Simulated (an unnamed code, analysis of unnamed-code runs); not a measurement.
# Migration in CsBr (Pm-3m): Br_i by the interstitialcy path, charge −1, part 3 of 3

How high is the barrier when Br changes place in CsBr (Pm-3m)? The case: Br_i by the interstitialcy path, charge −1, in a cell of 54 host atoms with 1 Br put in.

unnamed code; plane-wave PAW DFT, PBEsol; nudged elastic band between two relaxed defect structures at fixed charge in a uniform background; PAW set soft_1.

So far. Step 3 (Relaxation of the end point, charge −1): Among the bonds that opened: Br42–Br6 2.39 to 3.55 Å.

**4. Nudged elastic band, charge −1**

5 movable images are laid between the ends on a pair-potential path, which keeps atoms from colliding in the first guess. Each image feels the true force across the path and a spring force along it. The highest image is set to climb to the top of the path.

This step: plane-wave PAW DFT, PBEsol; nudged elastic band between two relaxed defect structures at fixed charge in a uniform background; PAW set soft_1.

qm1.neb/input.yaml reads:

```yaml
crystal:
  lattice:
    - [12.72793179, 0.0, 0.0]
    - [0.0, 12.72793179, 0.0]
    - [0.0, 0.0, 12.72793179]
  atoms:
    - { symbol: Cs, position: [0.01048201, -0.01078478, 0.01520948] }
    - { symbol: Br, position: [0.16645649, 0.16668658, 0.17646386] }
    - { symbol: Cs, position: [0.00032151, 0.00091936, 0.3387244] }
    - { symbol: Br, position: [0.16631789, 0.16667942, 0.50369006] }
    - { symbol: Cs, position: [-0.00541712, 0.00661326, 0.67681143] }
    - { symbol: Br, position: [0.16659302, 0.16666713, 0.8308869] }
    - { symbol: Cs, position: [0.01048917, 0.34428163, 0.01520003] }
    - { symbol: Br, position: [0.16651145, 0.50706754, 0.17460491] }
    - { symbol: Cs, position: [0.00024856, 0.33245164, 0.33865264] }
    - { symbol: Br, position: [0.16633634, 0.49811381, 0.50357787] }
    - { symbol: Cs, position: [-0.00543358, 0.32682545, 0.67672892] }
    - { symbol: Br, position: [0.16637589, 0.50351114, 0.83533587] }
    - { symbol: Cs, position: [-0.00248167, 0.66669996, -0.00252962] }
    - { symbol: Br, position: [0.16656325, 0.82638001, 0.17458245] }
    - { symbol: Cs, position: [0.00292515, 0.66666278, 0.33093809] }
    - { symbol: Br, position: [0.16634005, 0.83538652, 0.50364792] }
    - { symbol: Cs, position: [0.00254855, 0.66672688, 0.66455105] }
    - { symbol: Br, position: [0.16638656, 0.82991552, 0.83535824] }
    - { symbol: Cs, position: [0.32269468, -0.01042318, 0.01476144] }
    - { symbol: Br, position: [0.49773176, 0.16663499, 0.17410823] }
    - { symbol: Cs, position: [0.33253044, 0.00093875, 0.33852189] }
    - { symbol: Br, position: [0.49804699, 0.16664155, 0.49312911] }
    - { symbol: Cs, position: [0.33786545, 0.0064121, 0.67652663] }
    - { symbol: Br, position: [0.44358924, 0.16686947, 0.87834042] }
    - { symbol: Cs, position: [0.32261274, 0.34391769, 0.01490775] }
    - { symbol: Br, position: [0.50020269, 0.50206117, 0.16321535] }
    - { symbol: Cs, position: [0.33252074, 0.33241861, 0.33860326] }
    - { symbol: Br, position: [0.49160859, 0.5097223, 0.48774598] }
    - { symbol: Cs, position: [0.33771875, 0.32708111, 0.67652397] }
    - { symbol: Br, position: [0.49994092, 0.50425702, 0.82786793] }
    - { symbol: Cs, position: [0.33527451, 0.66672738, -0.00250995] }
    - { symbol: Br, position: [0.50022461, 0.83138862, 0.1632624] }
    - { symbol: Cs, position: [0.32989181, 0.66670742, 0.33085373] }
    - { symbol: Br, position: [0.49161557, 0.82360645, 0.48770556] }
    - { symbol: Cs, position: [0.33018502, 0.66673736, 0.66455401] }
    - { symbol: Br, position: [0.49995822, 0.82922877, 0.82793364] }
    - { symbol: Cs, position: [0.66656417, 0.01076315, -0.02005768] }
    - { symbol: Br, position: [0.83514241, 0.16665472, 0.17440322] }
    - { symbol: Cs, position: [0.66641004, 0.00130715, 0.32045149] }
    - { symbol: Br, position: [0.8346993, 0.166639, 0.49297872] }
    - { symbol: Cs, position: [0.66613631, -0.03593599, 0.62810073] }
    - { symbol: Br, position: [0.89003842, 0.16677264, 0.87938263] }
    - { symbol: Cs, position: [0.66656422, 0.32259712, -0.02017681] }
    - { symbol: Br, position: [0.83263677, 0.50208888, 0.16340347] }
    - { symbol: Cs, position: [0.66638477, 0.33202297, 0.32043663] }
    - { symbol: Br, position: [0.84100953, 0.50962389, 0.48797545] }
    - { symbol: Cs, position: [0.66603448, 0.36913082, 0.62827623] }
    - { symbol: Br, position: [0.83279957, 0.50422078, 0.827912] }
    - { symbol: Cs, position: [0.66639038, 0.66668291, -0.00373925] }
    - { symbol: Br, position: [0.8327108, 0.83124487, 0.16334551] }
    - { symbol: Cs, position: [0.66636801, 0.66662604, 0.32494665] }
    - { symbol: Br, position: [0.84099562, 0.82366075, 0.48776386] }
    - { symbol: Cs, position: [0.66640742, 0.66664597, 0.6631912] }
    - { symbol: Br, position: [0.83279706, 0.82918832, 0.82788682] }
    - { symbol: Br, position: [0.66742325, 0.16648286, 0.76053264] }
total_charge: -1
basis:
  ecutwfc: 420
  xc_grid: 2
hamiltonian:
  xc: pbesol
  pseudopotentials: { kind: paw, paw: { folder: soft_1 }, xc_functional: pbe }
kpoints:
  mp_grid: { grid: [1, 1, 1], shift: [0.25, 0.25, 0.25] }
scf:
  occupations: { method: fixed }
  max_iter: 120
output:
  forces: true
neb:
  images: 5
  f_tol: 0.04
  climbing: true
  initial_path: idpp
  max_iterations: 45
  order_check: false
  final_atoms:
    - { symbol: Cs, position: [0.02189844, -0.02775021, 0.02458428] }
    - { symbol: Br, position: [0.16982062, 0.16663539, 0.17208253] }
[... 2 atom lines left out ...]
    - { symbol: Cs, position: [-0.02128895, 0.01356033, 0.68546679] }
[... 5 atom lines left out ...]
    - { symbol: Cs, position: [-0.02135579, 0.31970803, 0.68540204] }
[... 12 atom lines left out ...]
    - { symbol: Br, position: [0.48106153, 0.16664024, 0.83617494] }
[... 12 atom lines left out ...]
    - { symbol: Cs, position: [0.6830741, 0.01364953, -0.01904671] }
[... 2 atom lines left out ...]
    - { symbol: Br, position: [0.83401769, 0.16666012, 0.48326405] }
    - { symbol: Cs, position: [0.63956257, -0.02742971, 0.64212046] }
    - { symbol: Br, position: [0.91690246, 0.16661867, 0.9187367] }
    - { symbol: Cs, position: [0.68299737, 0.31961656, -0.01913484] }
[... 3 atom lines left out ...]
    - { symbol: Cs, position: [0.63950418, 0.36067309, 0.64201189] }
    - { symbol: Br, position: [0.83084329, 0.50565678, 0.83332447] }
[... 5 atom lines left out ...]
    - { symbol: Br, position: [0.83078354, 0.82759611, 0.83326395] }
    - { symbol: Br, position: [0.74553834, 0.16664398, 0.74772087] }
```

Launch:

```bash
$ dft run input.yaml --threads 4 --pin off --max-ram 8478MiB --backend cpu --events-out ev --progress --plain --runs-dir out
```

Numbers of over 12 decimals in the logs are rounded to 6 here.

What it wrote:

```text
[...]
Warning: neb: disabling space-group detection — the band's intermediate images generally break the endpoint symmetry, so the full k-mesh is solved, and no spatial operation symmetrises the density, except that a semilocal band can use its path's symmetry [...]
[...]
parallel-image band execution: 2 concurrent image workers
NEB image 0
Crystal: 55 atoms, lattice volume = 2061.928 Å³
Basis set: ecut = 420 eV, 40339 PW (Γ), exchange–correlation on 180×180×180 points (8 copies of the dense FFT grid, shifted against one another)
Bands: 275, of which v1, the nominal top of the filled ones, is band 220 counted from 1 (219 counted from 0)
Symmetry: 1 space group operations
k-points: 1
[...]
SCF iter   1: F=—  HF=-227544.944845 eV  |F-HF|=—  |Δ(HF+E_count)|=         —  Δρ=2.91e-2  dr2=3.62e1  ethr=3.10e-3  ⟨swp⟩=9.0  Hψ=812  notcnv=0  defer=54
[...]
SCF iter   8: F=-227531.243518 eV  HF=-227531.243518 eV  |F-HF|=3.34e-8  |Δ(HF+E_count)|=   9.60e-7  Δρ=1.32e-6  dr2=5.55e-8  ethr=2.27e-11  ⟨swp⟩=5.0  Hψ=920  notcnv=0
SCF 1 converged in 8 iterations: F = -227531.243518 eV  dr2 = 5.55e-8
[...]
NSCF: frozen V_eff on 1 k-points
NEB image 6
[...]
SCF iter   1: F=—  HF=-227545.024694 eV  |F-HF|=—  |Δ(HF+E_count)|=         —  Δρ=2.92e-2  dr2=3.61e1  ethr=3.10e-3  ⟨swp⟩=19.0  Hψ=1431  notcnv=0  defer=55
[...]
SCF iter   8: F=-227531.337494 eV  HF=-227531.337494 eV  |F-HF|=9.31e-9  |Δ(HF+E_count)|=   7.57e-7  Δρ=1.22e-6  dr2=4.43e-8  ethr=2.27e-11  ⟨swp⟩=5.0  Hψ=918  notcnv=0
SCF 2 converged in 8 iterations: F = -227531.337494 eV  dr2 = 4.43e-8
[...]
NEB end point (image 0): max|allowed force component| = 1.202e-2 eV/Å (the criterion of neb.relax_end_points is 1.000e-2)
NEB end point (image 6): max|allowed force component| = 3.439e-3 eV/Å (the criterion of neb.relax_end_points is 1.000e-2)
NEB image 1
SCF iter   1: F=—  HF=-227544.932514 eV  |F-HF|=—  |Δ(HF+E_count)|=         —  Δρ=2.91e-2  dr2=3.62e1  ethr=3.10e-3  ⟨swp⟩=9.0  Hψ=812  notcnv=0  defer=54
[...]
SCF iter   8: F=-227531.228529 eV  HF=-227531.228529 eV  |F-HF|=2.58e-8  |Δ(HF+E_count)|=   1.15e-6  Δρ=1.41e-6  dr2=6.70e-8  ethr=2.27e-11  ⟨swp⟩=5.0  Hψ=926  notcnv=0
SCF 3 converged in 8 iterations: F = -227531.228529 eV  dr2 = 6.70e-8
NEB image 2
SCF iter   1: F=—  HF=-227544.914547 eV  |F-HF|=—  |Δ(HF+E_count)|=         —  Δρ=2.92e-2  dr2=3.63e1  ethr=3.10e-3  ⟨swp⟩=23.0  Hψ=1442  notcnv=0  defer=51
[...]
SCF iter   8: F=-227531.208322 eV  HF=-227531.208322 eV  |F-HF|=4.17e-8  |Δ(HF+E_count)|=   1.56e-6  Δρ=1.51e-6  dr2=7.74e-8  ethr=2.27e-11  ⟨swp⟩=4.0  Hψ=1114  notcnv=0
SCF 4 converged in 8 iterations: F = -227531.208322 eV  dr2 = 7.74e-8
NEB image 3
SCF iter   1: F=—  HF=-227544.930029 eV  |F-HF|=—  |Δ(HF+E_count)|=         —  Δρ=2.92e-2  dr2=3.63e1  ethr=3.10e-3  ⟨swp⟩=23.0  Hψ=1739  notcnv=0  defer=52
[...]
SCF iter   8: F=-227531.210062 eV  HF=-227531.210062 eV  |F-HF|=3.09e-8  |Δ(HF+E_count)|=   1.41e-6  Δρ=1.48e-6  dr2=7.29e-8  ethr=2.27e-11  ⟨swp⟩=4.0  Hψ=1114  notcnv=0
SCF 5 converged in 8 iterations: F = -227531.210062 eV  dr2 = 7.29e-8
NEB image 4
SCF iter   1: F=—  HF=-227544.974391 eV  |F-HF|=—  |Δ(HF+E_count)|=         —  Δρ=2.92e-2  dr2=3.63e1  ethr=3.10e-3  ⟨swp⟩=21.0  Hψ=1738  notcnv=0  defer=51
[...]
SCF iter   8: F=-227531.245712 eV  HF=-227531.245712 eV  |F-HF|=2.33e-8  |Δ(HF+E_count)|=   1.32e-6  Δρ=1.46e-6  dr2=6.86e-8  ethr=2.27e-11  ⟨swp⟩=4.0  Hψ=1115  notcnv=0
SCF 6 converged in 8 iterations: F = -227531.245712 eV  dr2 = 6.86e-8
NEB image 5
SCF iter   1: F=—  HF=-227545.012501 eV  |F-HF|=—  |Δ(HF+E_count)|=         —  Δρ=2.92e-2  dr2=3.62e1  ethr=3.10e-3  ⟨swp⟩=19.0  Hψ=1722  notcnv=0  defer=54
[...]
SCF iter   8: F=-227531.302885 eV  HF=-227531.302885 eV  |F-HF|=2.36e-8  |Δ(HF+E_count)|=   1.21e-6  Δρ=1.38e-6  dr2=5.97e-8  ethr=2.27e-11  ⟨swp⟩=4.0  Hψ=1115  notcnv=0
SCF 7 converged in 8 iterations: F = -227531.302885 eV  dr2 = 5.97e-8
NEB iter   1: max|band force component| = 6.324e-1 eV/Å  barrier→ = 0.0352 eV  barrier← = 0.1292 eV  Δτ_max = 0.1352 Å  (56 SCF iters)
NEB image 1
[...]
SCF iter   5: F=-227531.246380 eV  HF=-227531.246380 eV  |F-HF|=2.44e-8  |Δ(HF+E_count)|=   4.06e-7  Δρ=1.40e-6  dr2=6.47e-8  ethr=2.27e-11  ⟨swp⟩=5.0  Hψ=1001  notcnv=0
SCF 8 converged in 5 iterations: F = -227531.246380 eV  dr2 = 6.47e-8
NEB image 2
[...]
SCF iter   6: F=-227531.254156 eV  HF=-227531.254156 eV  |F-HF|=4.98e-9  |Δ(HF+E_count)|=   1.14e-7  Δρ=4.78e-7  dr2=7.85e-9  ethr=2.27e-11  ⟨swp⟩=4.0  Hψ=884  notcnv=0
SCF 9 converged in 6 iterations: F = -227531.254156 eV  dr2 = 7.85e-9
NEB image 3
[...]
SCF iter   6: F=-227531.270070 eV  HF=-227531.270070 eV  |F-HF|=6.55e-9  |Δ(HF+E_count)|=   1.52e-7  Δρ=5.56e-7  dr2=1.06e-8  ethr=2.27e-11  ⟨swp⟩=4.0  Hψ=885  notcnv=0
SCF 10 converged in 6 iterations: F = -227531.270070 eV  dr2 = 1.06e-8
NEB image 4
[...]
SCF iter   6: F=-227531.294441 eV  HF=-227531.294441 eV  |F-HF|=5.09e-9  |Δ(HF+E_count)|=   1.26e-7  Δρ=5.06e-7  dr2=8.78e-9  ethr=2.27e-11  ⟨swp⟩=4.0  Hψ=884  notcnv=0
SCF 11 converged in 6 iterations: F = -227531.294441 eV  dr2 = 8.78e-9
NEB image 5
[...]
SCF iter   5: F=-227531.322376 eV  HF=-227531.322376 eV  |F-HF|=3.01e-8  |Δ(HF+E_count)|=   5.94e-7  Δρ=1.64e-6  dr2=8.99e-8  ethr=2.27e-11  ⟨swp⟩=5.0  Hψ=1001  notcnv=0
SCF 12 converged in 5 iterations: F = -227531.322376 eV  dr2 = 8.99e-8
NEB iter   2: max|band force component| = 1.842e-1 eV/Å  barrier→ = -0.0029 eV  barrier← = 0.0911 eV  CI = image 1  Δτ_max = 0.0396 Å  (28 SCF iters)
NEB image 1
[...]
SCF iter   5: F=-227531.246642 eV  HF=-227531.246642 eV  |F-HF|=1.35e-8  |Δ(HF+E_count)|=   3.82e-7  Δρ=1.02e-6  dr2=3.50e-8  ethr=2.27e-11  ⟨swp⟩=5.0  Hψ=889  notcnv=0
SCF 13 converged in 5 iterations: F = -227531.246642 eV  dr2 = 3.50e-8
NEB image 2
[...]
SCF iter   5: F=-227531.257234 eV  HF=-227531.257234 eV  |F-HF|=1.74e-8  |Δ(HF+E_count)|=   3.87e-7  Δρ=1.10e-6  dr2=3.87e-8  ethr=2.27e-11  ⟨swp⟩=5.0  Hψ=892  notcnv=0
SCF 14 converged in 5 iterations: F = -227531.257234 eV  dr2 = 3.87e-8
NEB image 3
[...]
SCF iter   5: F=-227531.275960 eV  HF=-227531.275960 eV  |F-HF|=1.81e-8  |Δ(HF+E_count)|=   3.67e-7  Δρ=1.03e-6  dr2=3.53e-8  ethr=2.27e-11  ⟨swp⟩=5.0  Hψ=890  notcnv=0
[...]
SCF 17 converged in 5 iterations: F = -227531.325842 eV  dr2 = 1.03e-8
NEB iter   3: max|band force component| = 4.444e-2 eV/Å  barrier→ = -0.0031 eV  barrier← = 0.0909 eV  CI = image 1  Δτ_max = 0.0357 Å  (25 SCF iters)
NEB image 1
[...]
SCF iter   5: F=-227531.245553 eV  HF=-227531.245553 eV  |F-HF|=1.14e-8  |Δ(HF+E_count)|=   3.43e-7  Δρ=9.34e-7  dr2=2.92e-8  ethr=2.27e-11  ⟨swp⟩=5.0  Hψ=913  notcnv=0
SCF 18 converged in 5 iterations: F = -227531.245553 eV  dr2 = 2.92e-8
NEB image 2
[...]
SCF iter   5: F=-227531.255426 eV  HF=-227531.255426 eV  |F-HF|=1.13e-8  |Δ(HF+E_count)|=   3.38e-7  Δρ=9.36e-7  dr2=2.86e-8  ethr=2.27e-11  ⟨swp⟩=4.0  Hψ=888  notcnv=0
SCF 19 converged in 5 iterations: F = -227531.255426 eV  dr2 = 2.86e-8
NEB image 3
[...]
SCF iter   5: F=-227531.274773 eV  HF=-227531.274773 eV  |F-HF|=1.44e-8  |Δ(HF+E_count)|=   3.39e-7  Δρ=9.36e-7  dr2=2.75e-8  ethr=2.27e-11  ⟨swp⟩=4.0  Hψ=889  notcnv=0
SCF 20 converged in 5 iterations: F = -227531.274773 eV  dr2 = 2.75e-8
NEB image 4
[...]
SCF iter   5: F=-227531.301023 eV  HF=-227531.301023 eV  |F-HF|=1.42e-8  |Δ(HF+E_count)|=   3.02e-7  Δρ=8.69e-7  dr2=2.30e-8  ethr=2.27e-11  ⟨swp⟩=4.0  Hψ=889  notcnv=0
SCF 21 converged in 5 iterations: F = -227531.301023 eV  dr2 = 2.30e-8
NEB image 5
[...]
SCF iter   5: F=-227531.326413 eV  HF=-227531.326413 eV  |F-HF|=7.33e-9  |Δ(HF+E_count)|=   1.57e-7  Δρ=6.09e-7  dr2=1.10e-8  ethr=2.27e-11  ⟨swp⟩=4.0  Hψ=885  notcnv=0
SCF 22 converged in 5 iterations: F = -227531.326413 eV  dr2 = 1.10e-8
NEB image 2
[...]
NEB image 3
[...]
NEB image 4
[...]
NEB image 5
[...]
NEB image 1
[...]
the band table was solved once a step of the walk had ended and its energy, with any forces and stress, was formed, with the checks that follow a solve (1383 applications of the Hamiltonian). They found nothing against the state; [...]
NEB iter   4: max|band force component| = 2.432e-2 eV/Å  barrier→ = -0.0020 eV  barrier← = 0.0919 eV  CI = image 1  Δτ_max = 0.0000 Å  (25 SCF iters)
SCF converged after 5 iterations
Free energy (F): -227531.245553 eV
[...]
Internal energy: -227531.245553 eV  (E = F + TS)
E sigma→0 (E₀):  -227531.245553 eV
Fermi energy:    5.003725 eV
[...]
--- Forces (eV/Å), atoms counted from 1 ---
  atom   1  Cs     0.00184653    -0.00405049     0.00380160
  atom   2  Br     0.00066051     0.00001233    -0.00082935
  [... 2 atoms left out ...]
  atom   5  Cs    -0.00096209    -0.00070293    -0.00036003
  [... 5 atoms left out ...]
  atom  11  Cs    -0.00111576     0.00085158    -0.00027677
  [... 12 atoms left out ...]
  atom  24  Br     0.00388545    -0.00083924    -0.00516299
  [... 12 atoms left out ...]
  atom  37  Cs     0.00042130     0.00060823     0.00150044
  [... 2 atoms left out ...]
  atom  40  Br    -0.00034146    -0.00016876    -0.00020569
  atom  41  Cs    -0.00639274    -0.00322342    -0.00233075
  atom  42  Br     0.00384487    -0.00118692     0.00691402
  atom  43  Cs     0.00020495    -0.00008313     0.00175259
  [... 3 atoms left out ...]
  atom  47  Cs    -0.00661579     0.00868394    -0.00641912
  [... 7 atoms left out ...]
  atom  55  Br     0.00827286    -0.00488071     0.00243728
  max |Σ_I F_I| component: 4.04e-5 eV/Å
--- Band table (eV) ---
[...]
this run last wrote the band of iteration 4 to <dir>
--- NEB band (7 images, 4 band iterations, 134 SCF iterations) ---
  forward barrier  = -0.002035 eV
  backward barrier = 0.091940 eV
  climbing image's point = of an order that was not read
  energies are F+E_penalty+E_count in eV, relative to image 0
  image     s (Å)  Δ vs image 0  max|band force component| (eV/Å)
      0    0.0000      0.000000                                 —
  *   1    0.1666     -0.002035                          1.006e-2
      2    0.4985     -0.011908                          2.432e-2
      3    0.8303     -0.031254                          2.121e-2
      4    1.1624     -0.057504                          1.656e-2
      5    1.4942     -0.082895                          1.410e-2
      6    1.8262     -0.093975                                 —
  climbing-image geometry (image 1):
  cell:  # Å, volume = 2061.9281 Å³
    - [12.72793179, 0.0, 0.0]
    - [0.0, 12.72793179, 0.0]
    - [0.0, 0.0, 12.72793179]
  atoms:
    - { symbol: Cs, position: [0.011685, -0.012233, 0.016739] }
    - { symbol: Br, position: [0.166808, 0.166714, 0.176542] }
    - { symbol: Cs, position: [9.00924040258058e-5, 0.000847, 0.339223] }
    - { symbol: Br, position: [0.165759, 0.166692, 0.503917] }
    - { symbol: Cs, position: [-0.006844, 0.007194, 0.677935] }
    - { symbol: Br, position: [0.168077, 0.166656, 0.830506] }
    - { symbol: Cs, position: [0.011743, 0.345828, 0.016792] }
    - { symbol: Br, position: [0.167616, 0.507095, 0.174901] }
    - { symbol: Cs, position: [6.412143876735574e-6, 0.332486, 0.339167] }
    - { symbol: Br, position: [0.165674, 0.497816, 0.504088] }
    - { symbol: Cs, position: [-0.006699, 0.326306, 0.677786] }
    - { symbol: Br, position: [0.166254, 0.503398, 0.835402] }
    - { symbol: Cs, position: [-0.002489, 0.666739, -0.002216] }
    - { symbol: Br, position: [0.167653, 0.826367, 0.174823] }
    - { symbol: Cs, position: [0.002796, 0.666639, 0.331375] }
    - { symbol: Br, position: [0.165685, 0.835638, 0.504165] }
    - { symbol: Cs, position: [0.002188, 0.666729, 0.664849] }
    - { symbol: Br, position: [0.166248, 0.830074, 0.835405] }
    - { symbol: Cs, position: [0.324002, -0.008996, 0.013572] }
    - { symbol: Br, position: [0.498083, 0.166658, 0.173321] }
    - { symbol: Cs, position: [0.332413, 0.000870, 0.338309] }
    - { symbol: Br, position: [0.497729, 0.166651, 0.494127] }
    - { symbol: Cs, position: [0.336208, 0.005650, 0.675711] }
    - { symbol: Br, position: [0.446752, 0.166995, 0.874531] }
    - { symbol: Cs, position: [0.323894, 0.342581, 0.013776] }
    - { symbol: Br, position: [0.500460, 0.501491, 0.163082] }
    - { symbol: Cs, position: [0.332436, 0.332452, 0.338408] }
    - { symbol: Br, position: [0.490751, 0.509803, 0.487748] }
    - { symbol: Cs, position: [0.335980, 0.327889, 0.675705] }
    - { symbol: Br, position: [0.499752, 0.503862, 0.827742] }
    - { symbol: Cs, position: [0.335501, 0.666756, -0.002347] }
    - { symbol: Br, position: [0.500449, 0.831892, 0.163102] }
    - { symbol: Cs, position: [0.329860, 0.666665, 0.330856] }
    - { symbol: Br, position: [0.490614, 0.823369, 0.487652] }
    - { symbol: Cs, position: [0.329740, 0.666733, 0.664714] }
    - { symbol: Br, position: [0.499767, 0.829577, 0.827767] }
    - { symbol: Cs, position: [0.668018, 0.010587, -0.019467] }
    - { symbol: Br, position: [0.834774, 0.166650, 0.175426] }
    - { symbol: Cs, position: [0.666286, 0.001254, 0.320725] }
    - { symbol: Br, position: [0.834389, 0.166645, 0.492995] }
    - { symbol: Cs, position: [0.664153, -0.035840, 0.628151] }
    - { symbol: Br, position: [0.893386, 0.166932, 0.883370] }
    - { symbol: Cs, position: [0.667990, 0.322651, -0.019630] }
    - { symbol: Br, position: [0.832617, 0.502118, 0.163963] }
    - { symbol: Cs, position: [0.666270, 0.332054, 0.320816] }
    - { symbol: Br, position: [0.840267, 0.509231, 0.488791] }
    - { symbol: Cs, position: [0.664061, 0.368733, 0.628601] }
    - { symbol: Br, position: [0.832524, 0.504101, 0.828159] }
    - { symbol: Cs, position: [0.666195, 0.666671, -0.003609] }
    - { symbol: Br, position: [0.832659, 0.831216, 0.163868] }
    - { symbol: Cs, position: [0.666022, 0.666624, 0.325082] }
    - { symbol: Br, position: [0.840402, 0.823913, 0.488533] }
    - { symbol: Cs, position: [0.666150, 0.666566, 0.663604] }
    - { symbol: Br, position: [0.832495, 0.829267, 0.828096] }
    - { symbol: Br, position: [0.674788, 0.166290, 0.760682] }
```

Elapsed: 20 min, on 4 threads of Arm Neoverse N1, shared host; peak memory 6.1 GiB; 67 min of CPU time.

Images along the path:

```
image  path (Å)  energy (eV)    Br55: x, y, z (Å)
    0     0.000       0.0000  8.495, 2.119, 9.680
    1     0.167      -0.0020  8.589, 2.117, 9.682
    2     0.499      -0.0119  8.780, 2.110, 9.670
    3     0.830      -0.0313  8.966, 2.106, 9.648
    4     1.162      -0.0575  9.149, 2.106, 9.614
    5     1.494      -0.0829  9.326, 2.111, 9.569
    6     1.826      -0.0940  9.489, 2.121, 9.517
```

This step gave:

* free energy: -227531.2456 eV
* barrier forward: 0 eV
* barrier backward: 0.09398 eV
* end less start: -0.09398 eV
* hop length: 1.008 Å

Track of the atom that was set to move:

```
image  x (Å)  y (Å)  z (Å)  nearest neighbour  distance (Å)
    0  8.495  2.119   9.68                 Cs         3.079
    1  8.589  2.117  9.682                 Cs         3.079
    2   8.78   2.11   9.67                 Cs          3.08
    3  8.966  2.106  9.648                 Cs         3.085
    4  9.149  2.106  9.614                 Cs         3.094
    5  9.326  2.111  9.569                 Br         3.083
    6  9.489  2.121  9.517                 Br         3.081
```

The band met its tolerance of 0.04 eV/Å after 4 iterations, with image 0 on top (the start counts as 0). Br55, which moves farthest between the ends, has 4 Cs at 3.08 to 3.43 Å and 2 Br at 3.21 Å nearest at the start and 4 Cs at 3.08 to 3.43 Å and 2 Br at 3.21 Å at the top.

**5. Summary of results**

```yaml
end_less_start: -0.09 eV
hop_length: 1.01 Å
band_iterations_as_the_log_counts_them: 4
```

**Reading.** No image lies above both ends, so there is no barrier between them: the higher end is not a stable place at this charge. No image-charge correction is applied; it largely cancels along a path if the charge stays localised alike. What this leaves open: one k-point off the zone centre stands for the whole zone; spin–orbit coupling, which can matter with heavy atoms, is left out.

[Logs are printed without paths, hosts, clocks, repeated set-up lines and the standing remarks that a program may print on its own settings, such as how far it seeks lower states.]

[Hosts, paths, dates, database ids (printed as entryN), source tags and the programs' standing remarks are cut or masked in the printed files.]
